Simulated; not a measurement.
**How many bands does the GW gap of Cs2SnBr6 (Fm-3m) need?**

How do accuracy and time trade against each other in G0W0 on Cs2SnBr6 (Fm-3m)?

Program: an electronic-structure code. Level of theory: G0W0 on LDA, plane waves, PAW. Results are calculated unless marked as measured.

## Step 1: Set-up

Symmetry: Fm-3m, No. 225, cubic system. The conventional cell has a = 10.827 Å, b = 10.827 Å, c = 10.827 Å, α = 90.00°, β = 90.00°, γ = 90.00°. Nearest to Cs lie 12 Br at 3.83 Å. Nearest to Sn lie 6 Br at 2.61 Å. Nearest to Br lie 1 Sn at 2.61 Å and 4 Cs at 3.83 Å. Farther neighbours and most contacts between anions are not listed.

Geometry: measured lattice cell, ions relaxed with LDA; the structure entry is the Materials Project's. The runs that relaxed it are not among those shown. Spin-orbit coupling is left out unless a step names it. The default PAW set here is soft_2. Its files were made with PBE.

## Step 2: 155 empty bands, screening to 36 eV

Now the one-shot GW correction: screening in the RPA, then the self-energy of the levels asked for.

input.yaml reads:

```yaml
crystal:
  lattice:
    - [0.0, 5.41325, 5.41325]
    - [5.41325, 0.0, 5.41325]
    - [5.41325, 5.41325, 0.0]
  atoms:
    - { symbol: Cs, position: [0.75, 0.75, 0.75] }
    - { symbol: Cs, position: [0.25, 0.25, 0.25] }
    - { symbol: Sn, position: [0.0, 0.0, 0.0] }
    - { symbol: Br, position: [0.2414846498, 0.2414846498, 0.7585153502] }
    - { symbol: Br, position: [0.7585153502, 0.7585153502, 0.2414846498] }
    - { symbol: Br, position: [0.7585153502, 0.2414846498, 0.2414846498] }
    - { symbol: Br, position: [0.2414846498, 0.7585153502, 0.2414846498] }
    - { symbol: Br, position: [0.2414846498, 0.7585153502, 0.7585153502] }
    - { symbol: Br, position: [0.7585153502, 0.2414846498, 0.7585153502] }
kpoints:
  mp_grid: { grid: [2, 2, 2] }
hamiltonian:
  xc: lda
scf:
  occupations: { method: fixed }
gw:
  n_empty_bands: 155
  ecut_chi: 36
  qp_bands: [v3, c3]
  qp_kpoints: band_edges
  screening: { model: contour_deformation }
```

The run is started by

```
dft run input.yaml --threads 24 --pin off --max-ram 82944MiB --backend cuda --events-out ev --progress --plain --runs-dir out --devices 1 --max-vram 78GiB
```

Numbers of over 12 decimals in the logs are rounded to 6 here.

What it wrote:

```text
GPUs: using 1 of 1 available (devices: 1).
Engine: dft, aarch64-unknown-linux-gnu
Pseudopotentials: kind: paw
Pseudopotential: Cs, paw, valence charge 9, recommended cutoff 420 eV (normal), Cs.paw
Pseudopotential: Sn, paw, valence charge 14, recommended cutoff 420 eV (normal), Sn.paw
Pseudopotential: Br, paw, valence charge 7, recommended cutoff 420 eV (normal), Br.paw
Functional definition: SPW92
  exchange = slater_x
  correlation = pw_c
device memory: the entry about to start is reckoned to put 4.2 GiB on a device that reports 168.6 GiB free (of which the cap on the GPU budget leaves the run 78.0 GiB)
GPU FFT provider: cuFFT
GPU libraries: cuBLAS 13.8.1, cuFFT 12.4.0, cuSOLVER 12.3.2
GPU matrix products: emulated (plane waves: as basis.precision tells), large ones in fixed point in workspaces of 1.00 GiB
Crystal: 9 atoms, lattice volume = 317.252 Å³
Basis set: ecut = 420 eV, 6183 PW (Γ)
Bands: 46, of which v1, the nominal top of the filled ones, is band 37 counted from 1 (36 counted from 0)
Symmetry: 48 space group operations
Space group: Fm-3m (ITA 225), of the structure as read, at distance tolerance 6.8e-5 Å
k-points: 3 of 8
Non-local potential: Cs, projectors of the file, l = 0: 3, l = 1: 2, l = 2: 2, l = 3: 2
Non-local potential: Sn, projectors of the file, l = 0: 2, l = 1: 2, l = 2: 2, l = 3: 2
Non-local potential: Br, projectors of the file, l = 0: 2, l = 1: 2, l = 2: 2
PAW form: soft (Blöchl's): semilocal exchange-correlation on the pseudo side does not see the compensation charge
PAW frozen core: Cs, regenerated for the run's functional, and the local potential with it (the file was generated under x = pbe(κ = 0.804, μ = 0.219515), c = pbe(β = 0.066725))
PAW frozen core: Sn, regenerated for the run's functional, and the local potential with it (the file was generated under x = pbe(κ = 0.804, μ = 0.219515), c = pbe(β = 0.066725))
PAW frozen core: Br, regenerated for the run's functional, and the local potential with it (the file was generated under x = pbe(κ = 0.804, μ = 0.219515), c = pbe(β = 0.066725))
PAW one-centre angular grid: Cs, 194 points (default); XC on 64 Gauss nodes
PAW one-centre angular grid: Sn, 590 points (default); XC on 64 Gauss nodes
PAW one-centre angular grid: Br, 110 points (default); XC on 64 Gauss nodes
Initial density: superposition of atomic densities (neutral atoms: chi_scale 0, normalization atom), corrected by the library's trained network
Initial wavefunctions: pseudopotential atomic-orbital guess
GPU buffer pool allocated for 157464 grid points (all kernels)
GPU transforms: local potential and band sums: pruned to the plane-wave sphere, on 50×54×54
Functional: x = slater, c = lda
SCF iter   1: F=—  HF=-33063.498315 eV  |F-HF|=—  |Δ(HF+E_count)|=         —  Δρ=4.40e-3  dr2=3.60e-2  ethr=1.77e-3  ⟨swp⟩=5.0  Hψ=550  notcnv=0  defer=18
preconditioner: auto → Resta (q_TF=auto, 2.141 Å⁻¹)  ε∞=3.2  [insulator: Δε(μ)=1.169 eV  Ē_g=10.781 eV  n_scr=58 (ndim 8)  ℏωp=16.1 eV  f_vac=0.023  ε∞_Penn≈3.2]
SCF iter   2: F=—  HF=-33063.496059 eV  |F-HF|=—  |Δ(HF+E_count)|=   2.26e-3  Δρ=2.24e-3  dr2=1.08e-2  ethr=4.86e-5  ⟨swp⟩=3.0  Hψ=294  notcnv=0  defer=20
SCF iter   3: F=—  HF=-33063.494063 eV  |F-HF|=—  |Δ(HF+E_count)|=   2.00e-3  Δρ=3.34e-4  dr2=7.81e-4  ethr=1.46e-5  ⟨swp⟩=3.0  Hψ=212  notcnv=0  defer=20
SCF iter   4: F=—  HF=-33063.493924 eV  |F-HF|=—  |Δ(HF+E_count)|=   1.39e-4  Δρ=1.31e-4  dr2=6.86e-5  ethr=1.06e-6  ⟨swp⟩=2.0  Hψ=208  notcnv=0  defer=20
SCF iter   5: F=—  HF=-33063.493922 eV  |F-HF|=—  |Δ(HF+E_count)|=   1.47e-6  Δρ=2.96e-5  dr2=5.54e-6  ethr=9.27e-8  ⟨swp⟩=3.0  Hψ=246  notcnv=0  defer=18
SCF iter   6: F=—  HF=-33063.493923 eV  |F-HF|=—  |Δ(HF+E_count)|=   7.60e-7  Δρ=8.22e-6  dr2=3.43e-7  ethr=7.48e-9  ⟨swp⟩=2.0  Hψ=229  notcnv=0  defer=18
SCF iter   7: F=-33063.493923 eV  HF=-33063.493923 eV  |F-HF|=9.95e-9  |Δ(HF+E_count)|=   1.26e-7  Δρ=2.47e-6  dr2=3.24e-8  ethr=1.35e-10  ⟨swp⟩=17.3  Hψ=882  notcnv=0
SCF 1 converged in 7 iterations: F = -33063.493923 eV  dr2 = 3.24e-8
  greatest PAW one-centre occupation: 0.994 electrons in one spin orbital (limit 2), on the Sn atom at site 2 (counted from 0), in its partial waves of l = 2
device memory: the entry about to start is reckoned to put 5.3 GiB (of the 5.3 GiB reckoned in all, the device holds 0.1 GiB already) on a device that reports 168.3 GiB free (of which the cap on the GPU budget leaves the run 77.9 GiB)
NSCF: frozen V_eff on 3 k-points
the band table was solved once the SCF had ended and its energy, with any forces and stress, was formed, with the checks that follow a solve (619 applications of the Hamiltonian). They found nothing against the state; the energy, forces and stress were not computed again (output.eigenvalues in the input reference)
device memory: the entry about to start is reckoned to put 4.2 GiB on a device that reports 168.3 GiB free (of which the cap on the GPU budget leaves the run 78.0 GiB)
NSCF: frozen V_eff on 3 k-points
G₀W₀ screening: q 1/3
[... further progress lines ...]
device memory: the entry about to start is reckoned to put 1.3 GiB on a device that reports 168.2 GiB free (of which the cap on the GPU budget leaves the run 78.0 GiB)
NSCF: frozen V_eff on 1 k-points
device memory: the entry about to start is reckoned to put 1.3 GiB on a device that reports 168.2 GiB free (of which the cap on the GPU budget leaves the run 78.0 GiB)
NSCF: frozen V_eff on 1 k-points
SCF converged after 7 iterations
Free energy (F): -33063.493923 eV
Harris-Foulkes:  -33063.493923 eV  (|F-HF|=9.95e-9)
Internal energy: -33063.493923 eV  (E = F + TS)
E sigma→0 (E₀):  -33063.493923 eV
Fermi energy:    2.652272 eV
--- Per-component energies (eV) ---
  E_band       = -383.817549
  E_kinetic    = 1277.527249
  E_local      = -3611.619086  (includes V_loc(G=0)·N_el)
  E_nonlocal   = 470.177950
  E_hartree    = 1472.226272
  E_xc         = -2290.360074
  E_vxc        = -979.566772  (∫ρ·V_xc dr)
  E_paw        = -26771.756118  (= ΣΔE_a)
  E_vpaw       = -484.789720  (= ΣTr[D̂ρ^β])
  E_aug_tail   = -0.000005  (compensation charges beyond the density's cutoff)
  E_ewald      = -3611.895190
  E_core_change = 2.205079  (= ΣΔE_core)
  E_smearing   = -0.000000  (= −TS)
  E_closure    = 0.000000  (closes the sum)
  Σ components = -33063.493923   (vs F -33063.493923, Δ=0.00e0)
--- Band table (eV) ---
  k-point 0: bands = [... 33 lower, 2.2430, 2.6523, 2.6523, 2.6523, 3.8490, 7.4149, 7.6811, 7.6811, ... 5 higher]
  k-point 1: bands = [... 33 lower, 2.1984, 2.3585, 2.3982, 2.3982, 4.8070, 7.3404, 8.7285, 8.9406, ... 5 higher]
  k-point 2: bands = [... 33 lower, 1.9810, 1.9863, 1.9863, 2.6283, 5.0860, 8.5197, 8.5197, 8.8362, ... 5 higher]
--- G₀W₀: contour deformation, 6 samples at zero and on the imaginary axis and 2 off it, 8 q-points, 155 empty bands' worth ---
  eigenvalues of the whole cell's RPA ε∞ on this k-mesh (on a slab, of 1 + 4πα/V) = 4.1391, 4.1391, 4.1391; static W/v taken at q = 0 is 0.241598
  bands read: the sum over 192 bands ends inside a degenerate multiplet in 1 slot, whose members it reads at an even weight; the widest, k=0: bands 191 to 193 (counted from 1) at 2/3 each
  gw.qp_kpoints: band_edges: 3 of 3 stored k-points solved, in 1 pass; an edge of the gap read off the rows below is read off those points alone
  `?` marks the rows in doubt; gw_qp.tsv's column doubts and the gw_qp event give each row's grounds
    ik  band        ε_KS         Σx   Σc(E_QP)       V_xc       Z   E_QP_lin       E_QP  E_QP is
     0    35      2.6523   -20.0840     3.1006   -16.4979  0.7584     2.1575     2.1668  root
     0    36      2.6523   -20.0840     3.1006   -16.4979  0.7584     2.1575     2.1668  root
     0    37      2.6523   -20.0840     3.1006   -16.4979  0.7584     2.1575     2.1668  root
     0    38      3.8490   -11.0594    -2.4269   -14.9013  0.7908     5.2779     5.2641  root
     0    39      7.4149    -4.7558    -3.5204    -9.3183  0.8151     8.5293     8.4571  root ?
     0    40      7.6811    -7.2108    -3.4355   -12.0672  0.8203     9.1569     9.1020  root
     1    35      2.3585   -19.7155     3.1405   -16.0372  0.7544     1.8085     1.8207  root
     1    36      2.3982   -19.8460     2.9835   -16.4087  0.7568     1.9365     1.9446  root
     1    37      2.3982   -19.8460     2.9835   -16.4087  0.7568     1.9365     1.9446  root
     1    38      4.8070   -12.3794    -2.5198   -16.5291  0.7858     6.4530     6.4369  root
     1    39      7.3404    -7.2358    -3.4222   -12.0203  0.7939     8.7188     8.7027  root
     1    40      8.7285    -5.0250    -3.6204    -9.7635  0.8099     9.9618     9.8467  root ?
     2    35      1.9863   -19.3669     3.0689   -15.7945  0.7503     1.4715     1.4829  root
     2    36      1.9863   -19.3669     3.0689   -15.7945  0.7503     1.4715     1.4829  root
     2    37      2.6283   -20.0037     3.0876   -16.4289  0.7582     2.1317     2.1411  root
     2    38      5.0860   -12.8599    -2.5506   -17.1032  0.7836     6.7993     6.7786  root
     2    39      8.5197    -8.5580    -3.6601   -13.8409  0.7809    10.1874    10.1423  root
     2    40      8.5197    -8.5580    -3.6601   -13.8409  0.7809    10.1874    10.1423  root
```

Wall time 2.3 s (1 × NVIDIA GB200 (shared by 2 runs) with 24 threads of Arm Neoverse V2, shared host); peak memory 1.3 GiB; 5 s of CPU time.

The column dr2 measures how far the density is from self-consistency, as an energy; F and HF (Harris–Foulkes) agree once it is small.

Numbers from this step:

| Item | Value |
| --- | --- |
| bands summed | 192 |
| RPA ε∞ on this mesh (eigenvalues) | 4.139, 4.139, 4.139 |
| plane waves in the screening matrix | 169 |
| q-points in the mesh | 8 |
| G0W0 gap on the mesh | 3.097 eV |
| k of the valence top | 0, 0, 0 |
| k of the conduction bottom | 0, 0, 0 |
| starting gap on the mesh | 1.197 eV |
| Z at the valence top | 0.7584 |
| Z at the conduction bottom | 0.7908 |
| least direct G0W0 gap on the computed points | 3.097 eV |

The gap on the mesh goes from 1.20 eV to 3.10 eV, a correction of +1.90 eV. Between the two edge states, bare exchange in place of the xc potential would open the gap by 7.43 eV, and correlation takes back 5.53 eV.

## Step 3: 440 empty bands, screening to 72 eV

Bands and screening cutoff are moved together, since each hides the error of the other.

Edit input.yaml of step 2 so:

```diff
@@ -22,4 +22,4 @@
 gw:
-  n_empty_bands: 155
-  ecut_chi: 36
+  n_empty_bands: 440
+  ecut_chi: 72
   qp_bands: [v3, c3]
```

What it wrote:

```text
GPUs: using 1 of 1 available (devices: 1).
[...]
GPU FFT provider: cuFFT
GPU libraries: cuBLAS 13.8.1, cuFFT 12.4.0, cuSOLVER 12.3.2
[...]
Crystal: 9 atoms, lattice volume = 317.252 Å³
Basis set: ecut = 420 eV, 6183 PW (Γ)
Bands: 46, of which v1, the nominal top of the filled ones, is band 37 counted from 1 (36 counted from 0)
Symmetry: 48 space group operations
[...]
k-points: 3 of 8
[...]
GPU buffer pool allocated for 157464 grid points (all kernels)
[...]
SCF iter   1: F=—  HF=-33063.498315 eV  |F-HF|=—  |Δ(HF+E_count)|=         —  Δρ=4.40e-3  dr2=3.60e-2  ethr=1.77e-3  ⟨swp⟩=5.0  Hψ=550  notcnv=0  defer=18
[...]
SCF iter   7: F=-33063.493923 eV  HF=-33063.493923 eV  |F-HF|=9.95e-9  |Δ(HF+E_count)|=   1.26e-7  Δρ=2.47e-6  dr2=3.24e-8  ethr=1.35e-10  ⟨swp⟩=17.3  Hψ=882  notcnv=0
SCF 1 converged in 7 iterations: F = -33063.493923 eV  dr2 = 3.24e-8
[...]
NSCF: frozen V_eff on 3 k-points
[...]
G₀W₀ screening: q 1/3
[... further progress lines ...]
[...]
SCF converged after 7 iterations
Free energy (F): -33063.493923 eV
[...]
Internal energy: -33063.493923 eV  (E = F + TS)
E sigma→0 (E₀):  -33063.493923 eV
Fermi energy:    2.652272 eV
[...]
--- Band table (eV) ---
  k-point 0: bands = [... 33 lower, 2.2430, 2.6523, 2.6523, 2.6523, 3.8490, 7.4149, 7.6811, 7.6811, ... 5 higher]
  k-point 1: bands = [... 33 lower, 2.1984, 2.3585, 2.3982, 2.3982, 4.8070, 7.3404, 8.7285, 8.9406, ... 5 higher]
  k-point 2: bands = [... 33 lower, 1.9810, 1.9863, 1.9863, 2.6283, 5.0860, 8.5197, 8.5197, 8.8362, ... 5 higher]
[...]
0    35      2.6523   -20.0840     2.7828   -16.4979  0.7526     1.8171     1.8490  root
     0    36      2.6523   -20.0840     2.7828   -16.4979  0.7526     1.8171     1.8490  root
     0    37      2.6523   -20.0840     2.7828   -16.4979  0.7526     1.8171     1.8490  root
     0    38      3.8490   -11.0594    -2.8410   -14.9013  0.7834     4.9048     4.8499  root ?
     0    39      7.4149    -4.7558    -3.6621    -9.3183  0.8132     8.3558     8.3153  root
     0    40      7.6811    -7.2108    -3.8157   -12.0672  0.8123     8.8099     8.7217  root ?
     1    35      2.3585   -19.7155     2.8426   -16.0372  0.7492     1.4855     1.5227  root
     1    36      2.3982   -19.8460     2.6777   -16.4087  0.7504     1.6109     1.6387  root
     1    37      2.3982   -19.8460     2.6777   -16.4087  0.7504     1.6109     1.6387  root
     1    38      4.8070   -12.3794    -3.0468   -16.5291  0.7776     6.0091     5.9098  root ?
     1    39      7.3404    -7.2358    -3.7874   -12.0203  0.7908     8.3895     8.3375  root ?
     1    40      8.7285    -5.0250    -3.7856    -9.7635  0.8076     9.7334     9.6815  root
     2    35      1.9863   -19.3669     2.7784   -15.7945  0.7449     1.1587     1.1924  root
     2    36      1.9863   -19.3669     2.7784   -15.7945  0.7449     1.1587     1.1924  root
     2    37      2.6283   -20.0037     2.7717   -16.4289  0.7525     1.7932     1.8252  root
     2    38      5.0860   -12.8599    -3.1157   -17.1032  0.7752     6.3344     6.2136  root ?
     2    39      8.5197    -8.5580    -4.1609   -13.8409  0.7773     9.7683     9.6416  root ?
     2    40      8.5197    -8.5580    -4.1609   -13.8409  0.7773     9.7683     9.6416  root ?
```

Elapsed: 2.3 s, on 1 × NVIDIA GB200 (shared by 2 runs) with 24 threads; peak memory 1.5 GiB; 6.4 s of CPU time.

Numbers from this step:

```
bands summed                                 : 477
RPA ε∞ on this mesh (eigenvalues)            : 4.117, 4.117, 4.117
plane waves in the screening matrix          : 459
q-points in the mesh                         : 8
G0W0 gap on the mesh                         : 3.001 eV
k of the valence top                         : 0, 0, 0
k of the conduction bottom                   : 0, 0, 0
starting gap on the mesh                     : 1.197 eV
Z at the valence top                         : 0.7526
Z at the conduction bottom                   : 0.7834
least direct G0W0 gap on the computed points : 3.001 eV
```

Against the run with 2×2×2 mesh, 155 empty bands, screening to 36 eV, the gap moves by −0.10 eV.

## Step 4: 946 empty bands, screening to 120 eV

Edit input.yaml of step 3 so:

```diff
@@ -22,4 +22,4 @@
 gw:
-  n_empty_bands: 440
-  ecut_chi: 72
+  n_empty_bands: 946
+  ecut_chi: 120.0
   qp_bands: [v3, c3]
```

What it wrote:

```text
GPUs: using 1 of 1 available (devices: 1).
[...]
GPU FFT provider: cuFFT
GPU libraries: cuBLAS 13.8.1, cuFFT 12.4.0, cuSOLVER 12.3.2
[...]
Crystal: 9 atoms, lattice volume = 317.252 Å³
Basis set: ecut = 420 eV, 6183 PW (Γ)
Bands: 46, of which v1, the nominal top of the filled ones, is band 37 counted from 1 (36 counted from 0)
Symmetry: 48 space group operations
[...]
k-points: 3 of 8
[...]
1    36      2.3982   -19.8460     2.4363   -16.4087  0.7476     1.3363     1.3973  root
[...]
2    37      2.6283   -20.0037     2.5296   -16.4289  0.7500     1.5115     1.5831  root
     2    38      5.0860   -12.8599    -3.3192   -17.1032  0.7719     6.0479     6.0101  root
     2    39      8.5197    -8.5580    -4.3002   -13.8409  0.7769     9.5593     9.5023  root
     2    40      8.5197    -8.5580    -4.3002   -13.8409  0.7769     9.5593     9.5023  root
[key lines of the parts left out:]
SCF converged after 7 iterations
Free energy (F): -33063.493923 eV
Fermi energy:    2.652272 eV
```

Wall time 3.9 s (1 × NVIDIA GB200 (shared by 2 runs) with 24 threads); peak memory 2 GiB.

This step gave:

| Property | Result |
| --- | --- |
| bands summed | 983 |
| RPA ε∞ on this mesh (eigenvalues) | 4.100, 4.100, 4.100 |
| plane waves in the screening matrix | 941 |
| G0W0 gap on the mesh | 3.052 eV |
| k of the valence top | 0, 0, 0 |
| k of the conduction bottom | 0, 0, 0 |
| starting gap on the mesh | 1.197 eV |
| least direct G0W0 gap on the computed points | 3.052 eV |

Against the run with 2×2×2 mesh, 440 empty bands, screening to 72 eV, the gap moves by +0.05 eV.

[end of part 1 of 2]

[Paths, hosts, dates, memory and timing lines, banners, echoed tables and standing remarks are left out of the program output.]

[Logs are printed without paths, hosts, clocks, repeated set-up lines and the standing remarks that a program may print on its own settings, such as how far it seeks lower states.]

[Runs of the session that timed out or met a known fault of the program may be left out.]

[Cells called generated may have been cut or substituted from an entry of the Crystallography Open Database or the Materials Project.]

[Hosts, paths, dates, database ids (printed as entryN), source tags and the programs' standing remarks are cut or masked in the printed files.]
